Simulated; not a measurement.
# Optical response of a layer of BeVCl2O (model structure)

Aim: how much light one layer of BeVCl2O (model structure) absorbs, and at which energies. The cell was made here by substitution or stacking, whether or not such a phase is known.

Program: an electronic-structure code. Level of theory: DFT, PBE+U, plane-wave PAW, default files, scalar-relativistic, independent-particle optical response without local fields. Results are calculated unless marked as measured.

Report form: the programs' logs are mostly left out.

## 1. Starting point

The cell holds 5 atoms: 1 V, 2 Cl, 1 O and 1 Be. Cell: a = 4.008 Å, b = 3.641 Å, c = 29.905 Å, α = 90.0°, β = 90.0°, γ = 90.0°. All Mg replaced by Be in a single layer of MgVCl2O. Vacuum lies along c. The height across the vacuum is the one that the program set for its solve, not the one typed.

## 2. Relaxation

Spectra hang on bond lengths, so the cell is first brought to its minimum.

This step: DFT, PBE+U, plane-wave PAW, default files, scalar-relativistic, relaxation.

input.yaml

```yaml
crystal:
  lattice:
    - [4.00803748, 0.0, 0.0]
    - [0.0, 3.64143631, 0.0]
    - [0.0, 0.0, 19.28850829]
  atoms:
    - { symbol: V, position: [0.50041859, 0.0, 0.50146429], spin: 2.0 }
    - { symbol: Cl, position: [0.49498188, 0.5, 0.57912393] }
    - { symbol: Cl, position: [0.49992749, 0.5, 0.42087607] }
    - { symbol: O, position: [0.0, 0.0, 0.49824931] }
    - { symbol: Be, position: [0.00203253, 0.5, 0.49512809] }
  periodic: [true, true, false]
magnetization:
  spin_polarized: true
kpoints:
  mp_grid: { grid: [7, 7, 1] }
scf:
  occupations: { method: fermi_dirac, width: 0.05 }
hamiltonian:
  xc: pbe
  pseudopotentials: { kind: paw }
  hubbard: [{ species: V, l: d, u_eff: 3.25 }]
output:
  forces: true
  stress: true
relax:
  f_tol: 0.02
  max_steps: 50
  cell: {}
```

Launch:

```
$ dft run input.yaml --threads 4 --pin off --max-ram 8192MiB --backend cpu --events-out ev --progress --plain --runs-dir out
```

Elapsed: 7 min, on 4 threads of AMD EPYC 7R43, shared host; peak memory 1 GiB; 20 min of CPU time.

With the open boundary the program solves in a cell lengthened to 29.9 Å along the normal; volumes below are of that cell.

Step by step:

```csv
step,energy less that of the first step (eV),largest force component (eV/Å),volume (Å³)
1,0.0000,1.6189,436.46
2,-0.4574,0.1758,429.96
3,-0.7638,0.1996,420.92
4,-0.8971,0.2436,413.60
5,-0.9465,0.1410,423.50
6,-0.9576,0.2884,423.35
7,-0.9899,0.1688,417.23
8,-0.9931,0.1675,417.47
9,-0.9406,0.9674,415.13
10,-1.0159,0.1123,420.28
11,-1.0185,0.0930,419.04
12,-1.0199,0.0225,418.01
13,-1.0199,0.0137,418.08
14*,-1.0315,0.0197,418.08
15,-1.0321,0.0329,420.37
16,-1.0322,0.0061,420.70
17*,-1.0328,0.0060,420.70
17*,-1.0328,0.0060,420.70
```

Relaxation steps marked * repeat the geometry before them on a plane-wave basis chosen anew for their cell, so energy and pressure can jump there. Relaxation step 9 was tried and not accepted.

The run keeps the 2 symmetry operations that it works with, so distortions that break them were not tested.

```csv
cell as run,before,after,change
a (Å),4.008,4.462,+11.3 %
b (Å),3.641,3.153,-13.4 %
```

The atoms that moved most (Å, along periodic axes as changes of fractional coordinates times the final cell, across vacuum about the mean position):

```csv
atom,dx,dy,dz,length
Cl2,0.049,0.000,0.498,0.501
Be5,0.194,0.000,-0.390,0.436
Cl3,-0.268,0.000,-0.185,0.325
V1,0.052,0.000,0.223,0.229
O4,-0.027,0.000,-0.146,0.149
```

The relaxed structure:

```cif
data_structure
_symmetry_space_group_name_H-M 'P 1'
_symmetry_Int_Tables_number 1
_cell_length_a 4.4620
_cell_length_b 3.1528
_cell_length_c 29.9047
_cell_angle_alpha 90.000
_cell_angle_beta 90.000
_cell_angle_gamma 90.000
_cell_volume 420.70
loop_
_atom_site_label
_atom_site_type_symbol
_atom_site_fract_x
_atom_site_fract_y
_atom_site_fract_z
_atom_site_occupancy
V1 V 0.51198 0.00000 0.33091 1
Cl2 Cl 0.50592 0.50000 0.39019 1
Cl3 Cl 0.43988 0.50000 0.26529 1
O4 O 0.99401 0.00000 0.31647 1
Be5 Be 0.04556 0.50000 0.30630 1
```

The relaxation ends with a largest force component of 0.0060 eV/Å.

## 3. Ground state and bands

First the ground state: is it a metal or has it a gap?

This step: DFT, PBE+U, plane-wave PAW, default files, scalar-relativistic, ground state.

input.yaml

```yaml
crystal:
  lattice:
    - [4.4620052345, 0.0, 0.0]
    - [0.0, 3.1528136512, 0.0]
    - [0.0, 0.0, 29.904730319]
  atoms:
    - { symbol: V, position: [0.5119814987, 0.0, 0.3309074086], spin: 2.0 }
    - { symbol: Cl, position: [0.5059231627, 0.5, 0.3901926334] }
    - { symbol: Cl, position: [0.4398811627, 0.5, 0.2652939803] }
    - { symbol: O, position: [-0.0059889207, 0.0, 0.3164742979] }
    - { symbol: Be, position: [0.0455635866, 0.5, 0.306301002] }
  periodic: [true, true, false]
magnetization:
  spin_polarized: true
kpoints:
  mp_grid: { grid: [6, 8, 1] }
  band_path:
    path:
      - [0.0, 0.0, 0.0]
      - [-0.5, 0.0, 0.0]
      - [-0.5, -0.5, 0.0]
      - [0.0, -0.5, 0.0]
      - [0.0, 0.0, 0.0]
      - [-0.5, -0.5, 0.0]
    npoints: 12
scf:
  occupations: { method: fermi_dirac, width: 0.05 }
  n_extra_bands: 9
hamiltonian:
  xc: pbe
  pseudopotentials: { kind: paw }
  hubbard: [{ species: V, l: d, u_eff: 3.25 }]
output:
  forces: true
  stress: true
  populations: true
  write_bands: true
  write_density: true
  write_potential: true
  elf: true
  volumetric_format: npy
```

The job ended after 85 s (4 threads; peak memory 1.4 GiB).

This step gave:

```
free energy            : -5734.8120 eV
Fermi energy           : -4.527 eV
gap by band count      : 2.507 eV
magnetization          : 3.000 μB
absolute magnetization : 3.103 μB
site moments           : 2.252, 0.01232, 0.004337, 0.002194, 0.005193 μB
electrons              : 35
symmetry operations    : 2
gap on the k-mesh      : 2.507 eV
gap on the path        : 2.507 eV
```

There is a gap, 2.51 eV on the path, so no carriers' term is needed. The cell is left with forces up to 0.01 eV/Å after its relaxation.

Both spins together. The electronic bands at the labelled points (eV, zero at the Fermi level; v1 is the highest filled band, c1 the lowest empty one):

```csv
point,v4,v3,v2,v1,c1,c2,c3,c4
Γ,-2.83,-2.66,-2.25,-1.34,1.22,1.26,2.05,2.21
halfway,-2.81,-2.66,-2.07,-1.57,1.60,1.96,2.04,2.58
X,-2.79,-2.66,-1.90,-1.71,1.76,2.04,2.22,2.76
halfway,-3.43,-2.26,-2.01,-1.62,1.91,2.35,2.58,2.76
S,-3.32,-2.09,-1.86,-1.29,2.02,2.41,2.41,3.15
halfway,-3.23,-2.21,-2.00,-1.29,1.66,2.15,2.15,3.10
Y,-3.12,-2.19,-2.02,-1.29,1.28,1.82,2.13,2.77
halfway,-3.36,-2.47,-1.99,-1.54,1.65,1.91,2.05,2.27
Γ,-2.83,-2.66,-2.25,-1.34,1.22,1.26,2.05,2.21
halfway,-3.38,-2.39,-2.01,-1.66,1.91,2.17,2.21,2.50
S,-3.32,-2.09,-1.86,-1.29,2.02,2.41,2.41,3.15
```

Spin density in the ca plane at fractional y = 0.500, with atoms of Cl and Be within 0.2 Å of it.

Ten even steps from '0' (-3.11 × 1e-2 e/Å³) to '9' (4.67 × 1e-2 e/Å³), each cell a mean:
```
33333333333333344444444444443344444443333333
33333333333333344444444444443344444444333333
33333333333333444444334456543345444444333333
33333333333333444444433468753347654444333333
33333333333333444445433469852149854444333333
33333333333334444456522369952026654444333333
33333333333333444445421369852148644444333333
33333333333333444444542358753368644444333333
33333333333333444444553357653345544444333333
33333333333333344444444355543344444443333333
33333333333333344444444444443344444443333333
33333333333333334444444444433344444443333333
```

ELF in the ca plane at fractional y = 0.500, with atoms of Cl and Be within 0.2 Å of it. It is the smooth field of the valence electrons, not physical close to the nuclei.

Ten even steps from '0' (0.00) to '9' (0.89), each cell a mean:
```
00000000000000000000000000000000000000000000
00000000000000000000001100024553200000000000
00000000000000013443211101368887521000000000
00000000000000246888631112689999741000000000
00000000000001468999973114798899852000000000
00000000000002589977984114884489852000000000
00000000000002589944884114787799852000000000
00000000000002589977884213699999741000000000
00000000000001368999974212479998631000000000
00000000000000246888851110136665310000000000
00000000000000013455300000001111000000000000
00000000000000000111000000000000000000000000
```

## 4. Spectrum

With the density converged, the vertical transitions are summed over the zone.

This step: DFT, PBE+U, plane-wave PAW, default files, scalar-relativistic, independent-particle optical response without local fields.

input.yaml, the sections that differ from step 3:

```yaml
kpoints:
  mp_grid: { grid: [6, 8, 1] }
scf:
  occupations: { method: gaussian, width: 0.02 }
output:
  optics:
    e_range: [0, 12]
    de: 0.05
    sigma: 0.1
    nscf_kmesh: { grid: [8, 12, 1] }
    bands: { spectra_wanted_up_to: 12 }
# crystal, magnetization, hamiltonian: as in step 3
```

Elapsed: 5.1 min, on 4 threads; peak memory 2.6 GiB; 19 min of CPU time.

Numbers from this step:

* site moments: 2.252, 0.01232, 0.004336, 0.002193, 0.005194 μB
* static polarisability along x: 1.338 Å
* onset (0.5 % absorbance, or the direct gap if higher): 3.753 eV
* strongest absorbance peak: 7.961 eV
* peak absorbance: 13.58 %
* least direct gap on the mesh: 2.557 eV
* bands summed: 68
* spectra valid up to: 15.81 eV
* program's estimate of the k-sum error in Im epsilon: 0.08 %
* electrons in the f-sum: 20.23

The absorbance of the free sheet has structure finer than the step of the table below, so its rows give means over 0.25 eV, whole bins alone (the curve runs from 0 to 12 eV). Peaks (eV: height): E ∥ x 7.950: 13.6; E ∥ y 3.450: 2.83, 5.650: 7.02, 6.750: 9.89, 9.450: 10.3, 10.800: 15.5.

Table of absorbance of the free sheet by photon energy; means over each step:

```csv
photon energy (eV),E ∥ x (%),E ∥ y (%)
2.25,4.2e-4,0
2.50,0.142,3.9e-5
2.75,0.438,6.2e-4
3.00,0.426,0.00416
3.25,0.419,0.693
3.50,0.432,2.25
3.75,0.549,0.554
4.00,0.750,0.407
4.25,0.618,0.771
4.50,0.455,1.40
4.75,0.896,1.55
5.00,2.18,2.90
5.25,2.63,3.74
5.50,2.37,5.67
5.75,3.49,6.10
6.00,5.49,4.62
6.25,5.50,5.75
6.50,5.56,7.37
6.75,6.29,9.40
7.00,7.66,8.61
7.25,8.37,8.20
7.50,8.64,8.72
7.75,9.55,8.07
8.00,12.3,6.78
8.25,8.86,5.66
8.50,7.28,8.62
8.75,6.71,9.13
9.00,7.29,8.56
9.25,7.21,9.40
9.50,7.94,9.86
9.75,7.94,8.45
10.00,9.61,9.07
10.25,10.3,11.2
10.50,9.52,12.0
10.75,9.82,14.9
11.00,10.2,14.4
11.25,9.70,13.9
11.50,9.30,13.5
11.75,9.89,13.3
```

The Im polarisability per area has structure finer than the step of the table below, so its rows give means over 0.5 eV, whole bins alone (the curve runs from 0 to 12 eV). Peaks (eV: height): E ∥ x 7.35: 2.20, 7.95: 3.12, 10.20: 1.80; E ∥ y 3.45: 1.33, 5.65: 2.10, 6.75: 2.56, 8.65: 1.91, 10.80: 2.69.

The Im polarisability per area by photon energy; means over each step:

```csv
photon energy (eV),E ∥ x (Å),E ∥ y (Å)
2.0,0,0
2.5,0.107,6.1e-5
3.0,0.226,0.0189
3.5,0.198,0.752
4.0,0.284,0.176
4.5,0.173,0.443
5.0,0.663,0.885
5.5,0.733,1.68
6.0,1.46,1.39
6.5,1.42,1.95
7.0,1.81,2.16
7.5,2.01,1.95
8.0,2.48,1.42
8.5,1.47,1.65
9.0,1.35,1.69
9.5,1.39,1.73
10.0,1.64,1.63
10.5,1.62,2.14
11.0,1.61,2.46
11.5,1.42,2.13
```

Table of Re polarisability per area by photon energy:

```csv
photon energy (eV),E ∥ x (Å),E ∥ y (Å)
0.0,1.34,1.50
0.5,1.34,1.51
1.0,1.36,1.53
1.5,1.40,1.57
2.0,1.47,1.64
2.5,1.70,1.75
3.0,1.53,2.00
3.5,1.60,1.55
4.0,1.64,1.93
4.5,1.84,2.19
5.0,2.26,2.51
5.5,1.99,2.50
6.0,2.07,1.88
6.5,1.84,2.04
7.0,1.65,1.06
7.5,1.10,0.819
8.0,0.305,0.345
8.5,0.107,1.22
9.0,0.486,0.814
9.5,0.584,0.531
10.0,0.710,0.879
10.5,0.278,0.974
11.0,0.215,0.142
11.5,0.131,-0.162
12.0,0.0712,-0.420
```

## 5. What came out

| Property | Result |
| --- | --- |
| gap on the path | 2.51 eV |
| static polarisability along x | 1.34 Å |
| onset (0.5 % absorbance, or the direct gap if higher) | 3.75 eV |
| strongest absorbance peak | 7.96 eV |
| peak absorbance | 13.6 % |

At this level (PBE+U, independent particles) the BeVCl2O sheet has a static in-plane polarisability of 1.34 Å and absorbs 0.0 % of green light at normal incidence (E ∥ x). The absorbance passes 0.5 % only at 3.75 eV, 1.20 eV above the least direct gap: the lowest transitions are weak or forbidden for this polarisation, or few states take part. In the base run the highest peak of the absorbance is 13.6 % of normally incident light, at 7.96 eV (E ∥ x, up to 12 eV). Excitons and phonon-assisted transitions are missing, and so are local fields. In the base run ε includes the program's bounded estimate of what the bands above those summed add. The magnetic state comes from one start and need not be the lowest. In the base run the cell is 31.3 Å high, and the in-plane polarisability is (ε − 1) times that height over 4π; a run in another cell uses its own height.

[Logs are printed without paths, hosts, clocks, repeated set-up lines and the standing remarks that a program may print on its own settings, such as how far it seeks lower states.]

[Hosts, paths, dates, database ids (printed as entryN), source tags and the programs' standing remarks are cut or masked in the printed files.]
